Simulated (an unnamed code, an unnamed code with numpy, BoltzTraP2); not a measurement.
# RaF2: deformation potentials from strained cells, part 2 of 2

What does a small strain do to the gap and valleys of RaF2?

unnamed code; DFT PBEsol, scalar-relativistic, plane waves, PAW.

So far. Step 7 (Strained cell: along z, -0.5 %): The run ends at a pressure of -0.70 GPa.

The database entry behind the starting cell is an old determination (1936), so it need not match the best structure at ambient conditions.

## Step 9: Strained cell: shear along [111], -0.5 %

The same strain reversed: the difference of the two runs gives the linear term.

The cell differs from the one that the last finished run ended in (a 4.525 → 4.480 Å, b 4.525 → 4.480 Å, c 4.525 → 4.480 Å, α 59.3 → 60.7°, β 59.3 → 60.7°, γ 59.3 → 60.7°).

Input file input.yaml:

```yaml
crystal:
  lattice:
    - [-0.03184, 3.16808, 3.16808]
    - [3.16808, -0.03184, 3.16808]
    - [3.16808, 3.16808, -0.03184]
  atoms:
    - { symbol: Ra, position: [0.0, 0.0, 0.0] }
    - { symbol: F, position: [0.25, 0.25, 0.25] }
    - { symbol: F, position: [0.75, 0.75, 0.75] }
kpoints:
  mp_grid: { grid: [6, 6, 6] }
hamiltonian:
  xc: pbesol
scf:
  occupations: { method: gaussian, width: 0.01 }
  n_extra_bands: 6
output:
  forces: true
  stress: true
  eigenvalues: true
  eigenstates:
    kpoints:
      - [0.0, 0.0, 0.0]
      - [0.0, -0.244166902, 0.244166902]
      - [-0.244166902, 0.0, 0.244166902]
      - [-0.244166902, 0.244166902, 0.0]
      - [-0.244166902, -0.488333805, -0.244166902]
      - [-0.244166902, -0.244166902, -0.488333805]
      - [-0.488333805, -0.244166902, -0.244166902]
  write_potential: true
  volumetric_format: npy
relax:
  adjacent_minimum: "off"
  f_tol: 0.002
  max_steps: 30
```

Launch:

```sh
dft run input.yaml --threads 4 --pin off --max-ram 9216MiB --backend cpu --events-out ev --progress --plain --runs-dir out
```

Numbers of over 12 decimals in the logs are rounded to 6 here.

The program printed:

```text
[...]
Crystal: 3 atoms, lattice volume = 64.553 Å³
Basis set: ecut = 540 eV, 1831 PW (Γ), exchange–correlation on 80×80×80 points (8 copies of the dense FFT grid, shifted against one another)
Bands: 23, of which v1, the nominal top of the filled ones, is band 17 counted from 1 (16 counted from 0)
Symmetry: 12 space group operations
[...]
k-point 31: bands = [... 13 lower, 3.8608, 4.4153, 4.5504, 4.5504, 13.6057, 13.8790, 14.1780, 14.1780, ... 2 higher]
--- Relaxed structure (3 steps of the walk, 2 accepted, 0 SCFs on fresh bases) ---
  F+E_penalty+E_count = -16792.04022393 eV   max|allowed force component| = 5.266e-4 eV/Å
  atoms:
    - { symbol: Ra, position: [0, 0, 0] }
    - { symbol: F, position: [0.251038, 0.251038, 0.251038] }
    - { symbol: F, position: [0.748962, 0.748962, 0.748962] }
[key lines of the parts left out:]
SCF converged after 6 iterations
Free energy (F): -16792.040224 eV
Fermi energy:    7.626124 eV
P = ⅓ Tr σ = -0.9551 GPa (-9.551 kbar)
```

Run time: 4.7 s. Hardware: 4 threads of Arm Neoverse V1, shared host; peak memory 0.5 GiB; 17 s of CPU time.

From the run's Fermi level; bands 1 to 17 are filled. Levels at the listed points:

| k1 | k2 | k3 | band 15 (eV) | band 16 (eV) | band 17 (eV) | band 18 (eV) | band 19 (eV) | band 20 (eV) |
| --- | --- | --- | --- | --- | --- | --- | --- | --- |
| 0 | 0 | 0 | -3.133 | -3.132 | -3.132 | 2.982 | 6.751 | 6.751 |
| 0 | -0.2442 | 0.2442 | -3.569 | -3.219 | -2.963 | 5.07 | 6.418 | 6.572 |
| -0.2442 | 0 | 0.2442 | -3.569 | -3.219 | -2.963 | 5.07 | 6.418 | 6.572 |
| -0.2442 | 0.2442 | 0 | -3.569 | -3.219 | -2.963 | 5.07 | 6.418 | 6.572 |
| -0.2442 | -0.4883 | -0.2442 | -3.563 | -3.224 | -2.953 | 5.098 | 6.475 | 6.52 |
| -0.2442 | -0.2442 | -0.4883 | -3.563 | -3.224 | -2.953 | 5.098 | 6.475 | 6.52 |
| -0.4883 | -0.2442 | -0.2442 | -3.563 | -3.224 | -2.953 | 5.098 | 6.475 | 6.52 |

## Step 10: Deformation potentials

Levels of different cells share no zero. Differences between bands need none; single edges are taken against the potential at the nuclei and a deep semicore band.

This step: DFT PBEsol, scalar-relativistic, plane waves, PAW (unnamed code with numpy post-processing).

Numbers from this step:

- bulk modulus: 51.7 GPa
- conduction volume potential: 1.504 eV, from the deepest semicore band
- valence volume potential: 4.793 eV, from the deepest semicore band
- C11: 80.5 GPa
- C12: 37.3 GPa
- C44: 23 GPa
- effective acoustic potentials: 1.5 eV, electrons, as the scattering model takes them: the volume part, with a shear part where a uniaxial potential or b and d were obtained; below cubic symmetry the r.m.s. over the strain directions that were run, each counted once
- volume deformation potential of the gap: -3.289 eV, dE_gap/dlnV
- pressure coefficient of the gap: 63.6 meV/GPa

Central differences at +-0.005; hydro per unit volume strain; trig: xy = yz = xz; mean over a degenerate set; potential at the nuclei: smooth potential under a Gaussian of 0.2 Å, mean over atoms; neither reference gives absolute potentials. Deformation, by row:

| strain | band | point | kx (Å⁻¹) | ky (Å⁻¹) | kz (Å⁻¹) | dE/d(strain), from the electrostatic potential at the nuclei (eV) | the same from the deepest semicore band (eV) | lowest branch less the mean (eV) | highest branch less the mean (eV) |
| --- | --- | --- | --- | --- | --- | --- | --- | --- | --- |
| hydro | conduction | Γ | 0 | 0 | 0 | -2.593 | 1.504 | - | - |
| hydro | valence | Γ-K 0.65 | 0 | 0.482 | -0.482 | 0.697 | 4.793 | - | - |
| zz | conduction | Γ | 0 | 0 | 0 | -2.593 | 1.504 | - | - |
| zz | valence | Γ-K 0.65 | 0 | 0.482 | -0.482 | 0.703 | 4.8 | - | - |
| zz | valence | Γ-K 0.65 | 0.482 | -0.482 | 0 | 0.685 | 4.782 | - | - |
| trig | conduction | Γ | 0 | 0 | 0 | -0.005 | -0.004 | - | - |
| trig | valence | Γ-K 0.65 | 0 | 0.482 | -0.482 | 0.972 | 0.973 | - | - |
| trig | valence | Γ-K 0.65 | -0.482 | 0 | -0.482 | -0.995 | -0.994 | - | - |

One per cent more volume, by uniform scaling, moves the gap of 5.94 eV by -33 meV.

## Step 11: What came out

```json
{
  "bulk modulus": "51.7 GPa",
  "conduction volume potential": "1.504 eV, from the deepest semicore band",
  "valence volume potential": "4.793 eV, from the deepest semicore band",
  "C11": "80.5 GPa",
  "C12": "37.3 GPa",
  "C44": "23 GPa",
  "effective acoustic potentials": "1.5 eV, electrons, as the scattering model takes them: the volume part, with a shear part where a uniaxial potential or b and d were obtained; below cubic symmetry the r.m.s. over the strain directions that were run, each counted once",
  "volume deformation potential of the gap": "-3.289 eV, dE_gap/dlnV",
  "pressure coefficient of the gap": "63.6 meV/GPa"
}
```

In words: The gap changes by -3.29 eV per unit of uniform volume strain, and by 64 meV per GPa of hydrostatic pressure. Uniform shrinking of the cell opens the gap. Differences between bands need no reference. Shifts of a single edge depend on the reference, and neither one used here is absolute. Spin–orbit coupling is left out, which can shift and split bands of the heavier elements. Heavy hole masses rest on level differences of a few meV, which the changing plane-wave count disturbs at this cutoff; they can be off by a quarter.

[Launcher and loader lines and one remark on files are left out of these logs.]

[Logs are printed without paths, hosts, clocks, repeated set-up lines and the standing remarks that a program may print on its own settings, such as how far it seeks lower states.]

[Hosts, paths, dates, database ids (printed as entryN), source tags and the programs' standing remarks are cut or masked in the printed files.]
